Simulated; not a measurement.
# Charge state 0 of K_i (8-fold void) in KF (Fm-3m), part 2 of 2

Aim: the structure, spin and electronic states of K_i (8-fold void) in KF (Fm-3m) with charge 0. The model is a cell of 54 host atoms with 1 K put in.

Plane-wave PAW DFT, PBEsol; relaxation and single points of a defect supercell.

So far: Starting point; Relaxing the atoms, PBEsol.

### Step 3. Levels and charges at this geometry

Level of this step: plane-wave PAW DFT, PBEsol; single point of a neutral defect supercell on the structure relaxed with PBEsol; PAW set soft_1.

Defect states can disperse in a cell of this size, so the energy is taken again at a 2×2×2 shifted mesh, on the relaxed structure. This run also reports how far each state near the gap is spread, and the spin density at the nuclei.

The sampling is now a 2×2×2 shifted mesh.

q0_M1.point/input.yaml

```yaml
crystal:
  checkpoint: "../q0_M1.relax.run"
  host: checkpoint
basis:
  ecutwfc: 420
  xc_grid: 2
hamiltonian:
  xc: pbesol
  pseudopotentials: { kind: paw, paw: { folder: soft_1 }, xc_functional: pbe }
kpoints:
  mp_grid: { grid: [2, 2, 2], shift: [0.5, 0.5, 0.5] }
magnetization:
  spin_polarized: true
  initial_magnetization: 1
  spin_locking: { lock_magnetization: hard }
scf:
  occupations: { method: fermi_dirac, width: 0.01 }
  max_iter: 60
output:
  forces: true
  eigenvalues: true
  charged_corrections:
    epsilon: 2.02
    static_epsilon: 6.21
    defect_position: [0.75, 0.75, 0.083333]
  eigenstates: { localisation: true }
  populations: true
  efg: {}
checkpoint:
  read: "../q0_M1.relax.run"
  write: "../q0_M1.point.run"
  compress: false
  write_wavefunctions: false
  write_every: 100000
```

Command:

```bash
$ dft run input.yaml --threads 4 --pin off --max-ram 7536MiB --backend cpu --events-out ev --progress --plain --runs-dir out
```

Numbers of over 12 decimals in the logs are rounded to 6 here.

What it wrote:

```text
[...]
crystal.checkpoint: the structure is that of <dir>, a `relax` run, at its step 6: its result, under pbesol at a charge of 0 e; 55 atoms read, 0 with a starting moment; crystal.structure_sha256 for this input is
[...]
Crystal: 55 atoms, lattice volume = 1009.949 Å³
Basis set: ecut = 420 eV, 19795 PW (Γ), exchange–correlation on 160×160×160 points (8 copies of the dense FFT grid, shifted against one another)
Bands: 276, of which v1, the nominal top of the filled ones, is band 221 counted from 1 (220 counted from 0)
Symmetry: 1 space group operations
[...]
k-points: 4 of 8 (time reversal used)
[...]
Stability of the state it starts from, as read at its close in the collinear treatment: not read negative (Ritz values of 1 − χ₀K, real part plus size of imaginary part, from 1.1 to 1.8, by its mixing steps under no symmetry); [...]
Starting moments: Σ|m| = 1 μB on 55 of 55 sites; this step starts from the density that it was given
[...]
iter 1 solved again at ethr=9.01e-7 eV; its pass at ethr=3.10e-3 eV (dr2=3.97e-3 eV) is discarded
[...]
SCF iter   8: F=-64128.287947 eV  HF=-64128.287947 eV  |F-HF|=1.37e-9  |Δ(HF+E_count)|=   1.34e-8  Δρ=2.85e-7 (↑2.42e-7 ↓2.85e-7)  dr2=2.64e-9  dr2_m=1.36e-10  M=1.000 μB ∫|m|=1.028 μB  ethr=1.95e-11  ⟨swp⟩=3.0  Hψ=4656  notcnv=0
SCF 1 converged in 8 iterations: F = -64128.287947 eV  dr2 = 2.64e-9
[...]
SCF converged after 8 iterations
[...]
Magnetization: 1.0000 μB (221.0000 up, 220.0000 down)
Absolute magnetization: 1.0309 μB (∫|ρ↑−ρ↓|, with the PAW one-centre terms)
[...]
Per-site moments (μB) at R_I (Å): [(0.0037798, 1.079521), (0.00229893, 1.080443), (0.00295218, 1.098958), [... 52 left out ...]
Free energy (F): -64128.287947 eV
[...]
Internal energy: -64128.287947 eV  (E = F + TS)
E sigma→0 (E₀):  -64128.287947 eV
Fermi energy:    8.221440 (↑ 8.631897, ↓ 4.889547) eV
[...]
--- Forces (eV/Å), atoms counted from 1 ---
  atom   1  K     -0.00013973    -0.00043974    -0.01214950
  atom   2  F      0.00613878     0.00657095    -0.00050982
  [... 10 atoms left out ...]
  atom  13  K      0.00820462    -0.00333926    -0.00379430
  [... 18 atoms left out ...]
  atom  32  F      0.02788572    -0.00928062    -0.00928635
  [... 4 atoms left out ...]
  atom  37  K     -0.00413125     0.00816096    -0.00414593
  [... 6 atoms left out ...]
  atom  44  F     -0.01011038     0.02864196    -0.00997826
  [... 4 atoms left out ...]
  atom  49  K     -0.00225489    -0.00244646    -0.00316766
  atom  50  F      0.01552464     0.01616856     0.01608982
  atom  51  K     -0.00436361    -0.00449385     0.00852285
  [... 2 atoms left out ...]
  atom  54  F     -0.01064879    -0.01051712     0.02912812
  atom  55  K     -0.00516074    -0.00674403    -0.00791444
  max |Σ_I F_I| component: 1.44e-6 eV/Å
--- PAW observables at the nuclei: V_zz in 10²¹ V/m², potentials from the cell's mean, atoms counted from 1 ---
  atom   1  K  V_zz =    -0.420262   η = 0.3201   by run symmetry: allowed
            electrostatic potential = -2064.733162 V   contact ρ = 34985.220599 e/Å³   contact ρ_s (e/Å³): all electrons +0.701264, valence +0.691728
  [... 22 lines on atoms farther from the defect left out ...]
  atom  13  K  V_zz =    +2.982723   η = 0.0075   by run symmetry: allowed
[...]
atom  32  F  V_zz =    -1.090664   η = 0.0191   by run symmetry: allowed
[...]
atom  37  K  V_zz =    +2.986478   η = 0.0070   by run symmetry: allowed
[...]
atom  44  F  V_zz =    -1.091869   η = 0.0194   by run symmetry: allowed
[...]
atom  49  K  V_zz =    +2.981198   η = 0.0010   by run symmetry: allowed
[...]
atom  50  F  V_zz =    -1.098148   η = 0.0025   by run symmetry: allowed
[...]
atom  51  K  V_zz =    +2.988654   η = 0.0069   by run symmetry: allowed
[...]
atom  54  F  V_zz =    -1.093025   η = 0.0201   by run symmetry: allowed
[...]
atom  55  K  V_zz =    -0.107651   η = 0.0763   by run symmetry: allowed
[...]
--- Band table (eV; the first three rows and the last of 8) ---
[...]
[... further k-points left out ...]
--- Löwdin populations: 55 sites ---
  site symbol       q [e]    m [muB]
     0      K      8.1708     0.0294
     1      F      7.7746     0.0030
  [... 10 atoms left out ...]
    12      K      8.1748     0.0516
  [... 18 atoms left out ...]
    31      F      7.7729     0.0048
  [... 4 atoms left out ...]
    36      K      8.1748     0.0516
  [... 6 atoms left out ...]
    43      F      7.7729     0.0048
  [... 4 atoms left out ...]
    48      K      8.1767     0.0533
    49      F      7.7730     0.0049
    50      K      8.1748     0.0517
  [... 2 atoms left out ...]
    53      F      7.7729     0.0048
    54      K      8.1740     0.0660
  spilling = 0.005378 (of n_electrons = 441.000000)
```

Run time: 3.1 min. Hardware: 4 threads of Arm Neoverse V1, shared host; peak memory 5.4 GiB; 12 min of CPU time.

In the SCF lines HF is the Harris–Foulkes energy and dr2 the Hartree energy of the density residual, in eV; the loop may stop once dr2 is under the threshold and the program's other checks hold. Hψ counts applications of the Hamiltonian.

Under PBEsol at a 2×2×2 shifted mesh the largest force component on this structure is 0.03 eV/Å.

States next to the filling edge at the first k-point, on the run's own zero (eigenstates.tsv). The participation number counts the atoms that a state is spread over, of 55; bands count from 0.

```tsv
spin	band	energy (eV)	occupation	participation	largest share on	share
down	214	1.675	1.00	9.1	F10	0.15
down	215	1.683	1.00	7.5	F6	0.25
down	216	1.683	1.00	7.4	F22	0.30
down	217	1.696	1.00	8.8	F30	0.19
down	218	1.719	1.00	8.6	F52	0.18
down	219	1.719	1.00	8.7	F14	0.19
down	220	8.045	0.00	52.8	F32	0.03
down	221	9.366	0.00	50.6	F50	0.03
down	222	9.842	0.00	22.7	K55	0.12
down	223	9.843	0.00	22.8	K55	0.12
down	224	9.938	0.00	31.9	K51	0.07
up	215	1.678	1.00	7.4	F6	0.25
up	216	1.678	1.00	7.4	F22	0.30
up	217	1.691	1.00	8.9	F30	0.19
up	218	1.714	1.00	8.7	F52	0.18
up	219	1.715	1.00	8.8	F14	0.19
up	220	7.936	1.00	52.0	F32	0.03
up	221	9.255	0.00	48.8	F50	0.04
up	222	9.703	0.00	21.0	K55	0.12
up	223	9.704	0.00	21.0	K55	0.12
up	224	9.805	0.00	29.7	K51	0.07
up	225	9.806	0.00	29.8	K13	0.08
```

Löwdin populations of the atoms near the centre, and their excess over far atoms of the same element, which can also hold differences between inequivalent host sites (the log counts sites from 0):

```tsv
atom	distance from the centre (Å)	electrons	excess
K55	0.01	8.174	0.011
F54	2.37	7.773	-0.002
F32	2.37	7.773	-0.002
F50	2.38	7.773	-0.002
F44	2.38	7.773	-0.002
K49	2.79	8.177	0.013
K37	2.79	8.175	0.012
K13	2.80	8.175	0.012
```

The atoms' spheres hold 0.16 of the 1 μB, none over 0.01 μB.

Contact couplings A = (2/3) μ0 ge μB gN μN ρs / (2S h), for each element's most abundant magnetic isotope:

```tsv
atom	isotope	distance from the centre (Å)	contact spin density (e/Å³)	A (MHz)
F50	19F	2.38	0.517	322.2
F44	19F	2.38	0.498	310.4
F32	19F	2.37	0.498	310.4
F54	19F	2.37	0.498	310.4
F30	19F	6.89	0.307	191.2
F26	19F	4.47	0.305	190.4
F36	19F	4.47	0.305	190.4
F48	19F	4.47	0.305	190.2
F8	19F	4.47	0.288	179.9
F46	19F	4.47	0.288	179.8
```

From the caveats of place-levels on the PBEsol run of this state at a 2×2×2 shifted mesh, each cut to its opening words:

- charge 0 (1 μB): a band-filling correction moves a carrier to the host's band edge, which changes its energy by -0.047 eV
- charge 0 (1 μB): its alignment with the host at atomic sites is doubtful: the mean over the far sites moves by -0.1409 eV from their farther parts to their nearer, more than [...]
- charge 0 (1 μB): its displacements don't fall off away from the defect: farther atoms stand 0.031 Å off the host's places
- charge 0 (1 μB): its moments are held at its close (magnetization.spin_locking), by a field of 0.177 eV a Bohr magneton, and its energy and levels are of the state that this [...]

### Step 4. Summary of results

| Quantity | Value |
| --- | --- |
| charge | 0 |
| total moment | 1.00 μB, locked in the input |
| energy gained in the first finished relaxation of this state as set up | 3.86 eV, from the start as set up |
| largest displacement from the places given at the start | 0.50 Å |
| neighbours of K55 | F 2.37, F 2.37, F 2.37, F 2.37, K 2.80, K 2.80, K 2.80, K 2.80 Å |
| states at the filling edge | highest filled above lowest empty |

**Reading.** At charge 0 the cell relaxes by 3.86 eV from its start (a figure that depends in part on that start) in its first finished relaxation; after the last one (PBEsol) atoms stand up to 0.50 Å from the places given at the start. place-levels (PBEsol) holds charge 0 at 1 μB, and puts (+1/0) at 6.23 eV (with band filling) and (0/−1) at 6.24 eV (with band filling) above the valence top, with a gap of 6.15 eV. The energy fell by 3.857 eV from the randomly displaced start; against the sites as typed, K51 ends farthest off, by 0.50 Å, once the mean shift is taken out. Under PBEsol at a 2×2×2 shifted mesh, the highest filled level lies above the lowest empty one, over k-points or spin channels, under a smearing of 0.01 eV. Under PBEsol at a 2×2×2 shifted mesh, the place-levels run that reads this state adds a band-filling term of -0.05 eV, which it does where it finds carriers beyond a band edge of the host. Under PBEsol the spin or a carrier reads as spread out; as far as it is, those hyperfine couplings shrink as the cell grows and aren't those of a centre alone. Keep in mind: PBEsol makes the gap too small and tends to spread out bound carriers.

[Logs are printed without paths, hosts, clocks, repeated set-up lines and the standing remarks that a program may print on its own settings, such as how far it seeks lower states.]

[Hosts, paths, dates, database ids (printed as entryN), source tags and the programs' standing remarks are cut or masked in the printed files.]

[A defect's name tells the site on which it was built; relaxed atoms can leave that site.]

[For some hosts the program warned that the k-mesh of the response run may be too coarse for force constants and the static dielectric constant; such warnings are not shown here.]
